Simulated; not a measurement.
# Optical spectrum of ZnCl2 (model structure), level by level

Aim: to see which settings the spectrum of ZnCl2 (model structure) depends on, and what each costs. The structure is a model built here, which may or may not match a known phase.

Main program and level: unnamed code; DFT, PBE, plane-wave PAW, default files, scalar-relativistic, independent-particle optical response without local fields.

## Step 1: Starting point

The cell holds 3 atoms: 1 Zn and 2 Cl. Its edges and angles: a = 3.845 Å, b = 3.845 Å, c = 29.223 Å, α = 90.0°, β = 90.0°, γ = 90.0°. All Cd replaced by Zn in a single layer of CdCl2. Vacuum lies along c. The height across the vacuum is the one that the program set for its solve, not the one typed.

## Step 2: Relaxation

Spectra hang on bond lengths, so the cell is first brought to its minimum.

This step: DFT, PBE, plane-wave PAW, default files, scalar-relativistic, relaxation.

Contents of input.yaml:

```yaml
crystal:
  lattice:
    - [3.84510414, 0.0, 0.0]
    - [0.0, 3.84510414, 0.0]
    - [0.0, 0.0, 18.87485745]
  atoms:
    - { symbol: Zn, position: [0.0, 0.0, 0.5] }
    - { symbol: Cl, position: [0.5, 0.0, 0.42817726] }
    - { symbol: Cl, position: [0.0, 0.5, 0.57182274] }
  periodic: [true, true, false]
kpoints:
  mp_grid: { grid: [7, 7, 1] }
scf:
  occupations: { method: fermi_dirac, width: 0.05 }
hamiltonian:
  xc: pbe
  pseudopotentials: { kind: paw }
output:
  forces: true
  stress: true
relax:
  f_tol: 0.02
  max_steps: 50
  cell: {}
```

On the command line:

```bash
$ dft run input.yaml --threads 4 --pin off --max-ram 8192MiB --backend cpu --events-out ev --progress --plain --runs-dir out
```

Numbers of over 12 decimals in the logs are rounded to 6 here.

What it wrote:

```text
[...]
--- Relaxed structure (4 steps of the walk, 4 accepted, 1 SCFs on fresh bases) ---
  F+E_penalty+E_count = -5481.47840663 eV   max|allowed force component| = 1.542e-2 eV/Å   (the final SCF, on the basis selected at the relaxed cell)
  cell:  # Å, volume = 406.8190 Å³
    - [3.731138, 0, 0]
    - [0, 3.731138, 0]
    - [0, 0, 29.222576]
  atoms:
    - { symbol: Zn, position: [0, 0, 0.322950] }
    - { symbol: Cl, position: [0.5, 0, 0.276635] }
    - { symbol: Cl, position: [0, 0.5, 0.369265] }
[key lines of the parts left out:]
SCF converged after 7 iterations
Free energy (F): -5481.478407 eV
Fermi energy:    -5.626171 eV
P = ½ c Tr σ = -0.0145 N/m
```

Elapsed: 5.1 s, on 4 threads of Intel Xeon 6975P-C (Granite Rapids), shared host; peak memory 0.66 GiB; 18 s of CPU time.

With the open boundary the program solves in a cell lengthened to 29.2 Å along the normal; volumes below are of that cell.

Step by step:

```tsv
step	energy less that of the first step (eV)	largest force component (eV/Å)	volume (Å³)
1	0.0000	0.3199	432.05
2	-0.0249	0.1203	425.43
3	-0.0374	0.0764	413.29
4	-0.0405	0.0151	406.82
5*	-0.0395	0.0154	406.82
```

Relaxation steps marked * repeat the geometry before them on a plane-wave basis chosen anew for their cell, so energy and pressure can jump there.

Forces are held to the 8 operations that the run works with; a distortion that breaks them can't arise in this run.

```tsv
cell as run	before	after	change
a (Å)	3.845	3.731	-3.0 %
b (Å)	3.845	3.731	-3.0 %
```

Final coordinates:

```xyz
3
Lattice="3.7311 0.0000 0.0000 0.0000 3.7311 0.0000 0.0000 0.0000 29.2226" Properties=species:S:1:pos:R:3
Zn    0.0000    0.0000    9.4374
Cl    1.8656    0.0000    8.0840
Cl    0.0000    1.8656   10.7909
```

The relaxation ends with a largest force component of 0.015 eV/Å.

## Step 3: Spectrum

With the density converged, the vertical transitions are summed over the zone.

This step: DFT, PBE, plane-wave PAW, default files, scalar-relativistic, independent-particle optical response without local fields.

Contents of input.yaml:

```yaml
crystal:
  lattice:
    - [3.7311383415, 0.0, 0.0]
    - [0.0, 3.7311383415, 0.0]
    - [0.0, 0.0, 17.71]
  atoms:
    - { symbol: Zn, position: [0.0, 0.0, 0.5] }
    - { symbol: Cl, position: [0.5, 0.0, 0.4235775731] }
    - { symbol: Cl, position: [0.0, 0.5, 0.5764224269] }
kpoints:
  mp_grid: { grid: [7, 7, 1] }
scf:
  occupations: { method: fixed }
hamiltonian:
  xc: pbe
  pseudopotentials: { kind: paw }
output:
  optics:
    e_range: [0, 20]
    de: 0.05
    sigma: 0.15
    nscf_kmesh: { grid: [14, 14, 1] }
    bands: { spectra_wanted_up_to: 20 }
```

What it wrote:

```text
[...]
Crystal: 3 atoms, lattice volume = 246.548 Å³
Basis set: ecut = 420 eV, 4819 PW (Γ)
Bands: 17, of which v1, the nominal top of the filled ones, is band 13 counted from 1 (12 counted from 0)
[...]
k-points: 10 of 49
[...]
SCF 1 converged in 9 iterations: F = -5481.478434 eV  dr2 = 4.96e-12
[...]
SCF converged after 9 iterations
Free energy (F): -5481.478434 eV
[...]
Fermi energy:    -4.997071 eV
[...]
(head of the table of spectra)
# eps_inf(xx yy zz) = 1.750527 1.750527 1.712971
# eps_inf_bands = all
# eps_inf_summed_bands(xx yy zz) = 1.736366 1.736366 1.698967
# eps_inf_completed(xx yy zz) = 1.750527 1.750527 1.712971
# k_sum = mesh_cells
# eps2_relative_error = 0.0004
# eps_inf_relative_error = 0.0044
# f_sum_n_eff(xx yy zz) = 14.397788 14.397788 14.440028 of n_electrons = 26.000000
# f_sum_n_eff_momentum_only(xx yy zz) = 18.326901 18.326901 18.412087
# n_bands = 78
# n_bands_set_by = photon_energy
# valid_up_to_ev = 26.517002
# evaluated_top_ev = 44.200000
# all_electron_strengths = true
# band_completion = completed
# lanczos_steps = 6
# wanted_up_to_ev = 20.000000
# change_inside_cells = 0.0002 (estimated)
```

Run time: 15 s. Hardware: 4 threads; peak memory 1.1 GiB; 59 s of CPU time.

Read-outs, printed or worked out from the files:

```
static polarisability along x                         : 1.058 Å
onset (0.5 % absorbance, or the direct gap if higher) : 4.251 eV
strongest absorbance peak                             : 10.66 eV
peak absorbance                                       : 15.58 %
least direct gap on the mesh                          : 4.251 eV
bands summed                                          : 78
spectra valid up to                                   : 26.52 eV
program's estimate of the k-sum error in Im epsilon   : 0.04 %
electrons in the f-sum                                : 14.40
```

The absorbance of the free sheet, E ∥ x or y has structure finer than the step of the table below, so its rows give means over 0.5 eV, whole bins alone (the curve runs from 0 to 20 eV). Peaks (eV: height): 6.10: 8.44, 8.50: 11.9, 9.60: 11.6, 10.65: 15.6, 13.15: 8.41.

Table of absorbance of the free sheet, E ∥ x or y by photon energy; means over each step:

photon energy (eV), absorbance of the free sheet, E ∥ x or y (%) and a bar:
```
      3.5        0.0 
      4.0        0.1 
      4.5        1.3 ###
      5.0        1.5 ###
      5.5        1.9 ####
      6.0        5.9 #############
      6.5        4.5 ##########
      7.0        3.2 #######
      7.5        5.5 ############
      8.0        8.5 ###################
      8.5       11.1 #########################
      9.0        7.3 ################
      9.5       10.5 #######################
     10.0        9.4 #####################
     10.5       13.4 ##############################
     11.0       13.0 #############################
     11.5        9.8 ######################
     12.0        6.5 ##############
     12.5        6.7 ###############
     13.0        8.1 ##################
     13.5        6.5 ###############
     14.0        5.2 ############
     14.5        4.8 ###########
     15.0        4.1 #########
     15.5        4.0 #########
     16.0        3.8 ########
     16.5        3.8 ########
     17.0        3.8 #########
     17.5        4.1 #########
     18.0        3.6 ########
     18.5        3.5 ########
     19.0        3.1 #######
     19.5        2.9 #######
```

## Step 4: Spin-orbit coupling

Does spin-orbit coupling matter here? It needs spinor wave functions, so it costs several times more.

This step: DFT, PBE, plane-wave PAW, default files, with spin-orbit coupling, independent-particle optical response without local fields.

Changes to input.yaml since step 3:

```diff
@@ -15,3 +15,6 @@
   xc: pbe
-  pseudopotentials: { kind: paw }
+  pseudopotentials: { kind: paw_fr }
+magnetization:
+  noncollinear: true
+  spin_orbit: true
 output:
```

What it wrote:

```text
[...]
Crystal: 3 atoms, lattice volume = 246.548 Å³
Basis set: ecut = 420 eV, 4819 PW (Γ)
Bands: 34, of which v1, the nominal top of the filled ones, is band 26 counted from 1 (25 counted from 0)
[...]
k-points: 10 of 49
[...]
SCF 1 converged in 10 iterations: F = -5481.564394 eV  dr2 = 5.01e-12
[...]
SCF converged after 10 iterations
Magnetization: |M| = 0.0000 μB,  M = (+0.0000, +0.0000, +0.0000) μB
[...]
Free energy (F): -5481.564394 eV
[...]
Fermi energy:    -4.967059 eV
[...]
(head of the table of spectra)
# eps_inf(xx yy zz) = 1.750705 1.750705 1.713062
# eps_inf_bands = all
# eps_inf_summed_bands(xx yy zz) = 1.736429 1.736429 1.698945
# eps_inf_completed(xx yy zz) = 1.750705 1.750705 1.713062
# k_sum = mesh_cells
# eps2_relative_error = 0.0004
# eps_inf_relative_error = 0.0045
# f_sum_n_eff(xx yy zz) = 14.377341 14.377341 14.418634 of n_electrons = 26.000000
# f_sum_n_eff_momentum_only(xx yy zz) = 18.299317 18.299317 18.377957
# n_bands = 154
# n_bands_set_by = photon_energy
# valid_up_to_ev = 26.107770
# evaluated_top_ev = 43.800000
# all_electron_strengths = true
# band_completion = completed
# lanczos_steps = 6
# wanted_up_to_ev = 20.000000
# change_inside_cells = 0.0002 (estimated)
```

Run time: 1.7 min. Hardware: 4 threads; peak memory 2.4 GiB.

Read-outs, printed or worked out from the files:

| Property | Result |
| --- | --- |
| onset (0.5 % absorbance, or the direct gap if higher) | 4.220 eV |
| strongest absorbance peak | 10.67 eV |
| peak absorbance | 15.53 % |
| least direct gap on the mesh | 4.220 eV |
| bands summed | 154 |
| spectra valid up to | 26.11 eV |
| electrons in the f-sum | 14.38 |

The absorbance of the free sheet has structure finer than the step of the table below, so its rows give means over 0.5 eV, whole bins alone (the curve runs from 0 to 20 eV). Peaks (eV: height): base run 6.10: 8.44, 8.50: 11.9, 9.60: 11.6, 10.65: 15.6, 13.15: 8.41; spin-orbit coupling 6.10: 8.37, 8.50: 11.8, 9.60: 11.5, 10.65: 15.5, 13.15: 8.41.

The runs together. Absorbance of the free sheet against photon energy; means over each step:

```tsv
photon energy (eV)	base run (%)	spin-orbit coupling (%)
3.5	0	0
4.0	0.119	0.128
4.5	1.28	1.28
5.0	1.51	1.51
5.5	1.87	1.87
6.0	5.94	5.94
6.5	4.51	4.51
7.0	3.17	3.18
7.5	5.48	5.48
8.0	8.47	8.50
8.5	11.1	11.1
9.0	7.30	7.36
9.5	10.5	10.5
10.0	9.36	9.39
10.5	13.4	13.3
11.0	13.0	12.9
11.5	9.77	9.81
12.0	6.47	6.50
12.5	6.69	6.67
13.0	8.08	8.07
13.5	6.53	6.54
14.0	5.16	5.18
14.5	4.82	4.78
15.0	4.05	4.09
15.5	4.05	4.03
16.0	3.77	3.76
16.5	3.78	3.80
17.0	3.83	3.85
17.5	4.13	4.09
18.0	3.58	3.60
18.5	3.45	3.45
19.0	3.13	3.14
19.5	2.94	2.93
```

The static polarisability stays at 1.06 Å, the least direct gap goes from 4.25 to 4.22 eV, the onset goes from 4.25 to 4.22 eV and the strongest peak stays at 10.7 eV, at 6.7 times the base run's time.

## Step 5: Line width, 0.2 eV

Only the lines' width or shape changes, not the transitions.

This step: DFT, PBE, plane-wave PAW, default files, scalar-relativistic, independent-particle optical response without local fields.

Changes to input.yaml since step 4:

```diff
@@ -15,6 +15,3 @@
   xc: pbe
-  pseudopotentials: { kind: paw_fr }
-magnetization:
-  noncollinear: true
-  spin_orbit: true
+  pseudopotentials: { kind: paw }
 output:
@@ -23,3 +20,3 @@
     de: 0.05
-    sigma: 0.15
+    sigma: 0.2
     nscf_kmesh: { grid: [14, 14, 1] }
```

What it wrote:

```text
[...]
Crystal: 3 atoms, lattice volume = 246.548 Å³
Basis set: ecut = 420 eV, 4819 PW (Γ)
Bands: 17, of which v1, the nominal top of the filled ones, is band 13 counted from 1 (12 counted from 0)
[...]
k-points: 10 of 49
[...]
SCF 1 converged in 9 iterations: F = -5481.478434 eV  dr2 = 4.96e-12
[...]
SCF converged after 9 iterations
Free energy (F): -5481.478434 eV
[...]
Fermi energy:    -4.997071 eV
[...]
(head of the table of spectra)
# eps_inf(xx yy zz) = 1.750629 1.750629 1.713058
# eps_inf_bands = all
# eps_inf_summed_bands(xx yy zz) = 1.736468 1.736468 1.699055
# eps_inf_completed(xx yy zz) = 1.750629 1.750629 1.713058
# k_sum = mesh_cells
# eps2_relative_error = 0.0076
# eps_inf_relative_error = 0.0044
# f_sum_n_eff(xx yy zz) = 14.397741 14.397741 14.440521 of n_electrons = 26.000000
# f_sum_n_eff_momentum_only(xx yy zz) = 18.326771 18.326771 18.411568
# n_bands = 78
# n_bands_set_by = photon_energy
# valid_up_to_ev = 26.390629
# evaluated_top_ev = 44.750000
# all_electron_strengths = true
# band_completion = completed
# lanczos_steps = 6
# wanted_up_to_ev = 20.000000
# change_inside_cells = 0.0002 (estimated)
```

Wall time 15 s (4 threads); peak memory 1.1 GiB; 56 s of CPU time.

Numbers from this step:

```
onset (0.5 % absorbance, or the direct gap if higher) : 4.251 eV
strongest absorbance peak                             : 10.68 eV
peak absorbance                                       : 15.02 %
least direct gap on the mesh                          : 4.251 eV
bands summed                                          : 78
spectra valid up to                                   : 26.39 eV
program's estimate of the k-sum error in Im epsilon   : 0.76 %
electrons in the f-sum                                : 14.40
```

The absorbance of the free sheet has structure finer than the step of the table below, so its rows give means over 0.5 eV, whole bins alone (the curve runs from 0 to 20 eV). Peaks (eV: height): base run 6.10: 8.44, 8.50: 11.9, 9.60: 11.6, 10.65: 15.6, 13.15: 8.41; line width, 0.2 eV 6.15: 7.60, 8.50: 11.5, 9.60: 11.1, 10.70: 15.0, 13.10: 8.17.

The runs together. The absorbance of the free sheet by photon energy; means over each step:

```tsv
photon energy (eV)	base run (%)	line width, 0.2 eV (%)
3.5	0	2.3e-5
4.0	0.119	0.162
4.5	1.28	1.24
5.0	1.51	1.50
5.5	1.87	1.93
6.0	5.94	5.79
6.5	4.51	4.59
7.0	3.17	3.26
7.5	5.48	5.47
8.0	8.47	8.50
8.5	11.1	10.9
9.0	7.30	7.59
9.5	10.5	10.3
10.0	9.36	9.55
10.5	13.4	13.3
11.0	13.0	13.0
11.5	9.77	9.76
12.0	6.47	6.55
12.5	6.69	6.71
13.0	8.08	8.01
13.5	6.53	6.54
14.0	5.16	5.19
14.5	4.82	4.83
15.0	4.05	4.07
15.5	4.05	4.03
16.0	3.77	3.78
16.5	3.78	3.78
17.0	3.83	3.83
17.5	4.13	4.10
18.0	3.58	3.60
18.5	3.45	3.44
19.0	3.13	3.14
19.5	2.94	2.97
```

The static polarisability stays at 1.06 Å, the least direct gap stays at 4.25 eV, the onset stays at 4.25 eV and the strongest peak stays at 10.7 eV, at about the same cost.

## Step 6: Another setting tried

In this try the input is made faulty on purpose, to show what that does.

Changes to input.yaml since step 5:

```diff
@@ -13,2 +13,3 @@
   occupations: { method: fixed }
+  max_iter: 60
 hamiltonian:
@@ -18,5 +19,5 @@
   optics:
-    e_range: [0, 20]
+    e_range: [-5, 10]
     de: 0.05
-    sigma: 0.2
+    sigma: 0.15
     nscf_kmesh: { grid: [14, 14, 1] }
```

What it wrote:

```text
Error: invalid value for `output.optics.e_range`: [-5, 10] eV must have 0 ≤ e_min (photon energies)
```

Run time: 0.04 s. Hardware: 4 threads; peak memory 0.088 GiB.

The run ended with an error.

The program's message: “Error: invalid value for `output.optics.e_range`: [-5, 10] eV must have 0 ≤ e_min (photon energies)”

The change that led to it: output.optics.e_range = [-5, 10].

The cure is to go back to the base run's input.

[end of part 1 of 2]

[Logs are printed without paths, hosts, clocks, repeated set-up lines and the standing remarks that a program may print on its own settings, such as how far it seeks lower states.]

[Hosts, paths, dates, database ids (printed as entryN), source tags and the programs' standing remarks are cut or masked in the printed files.]
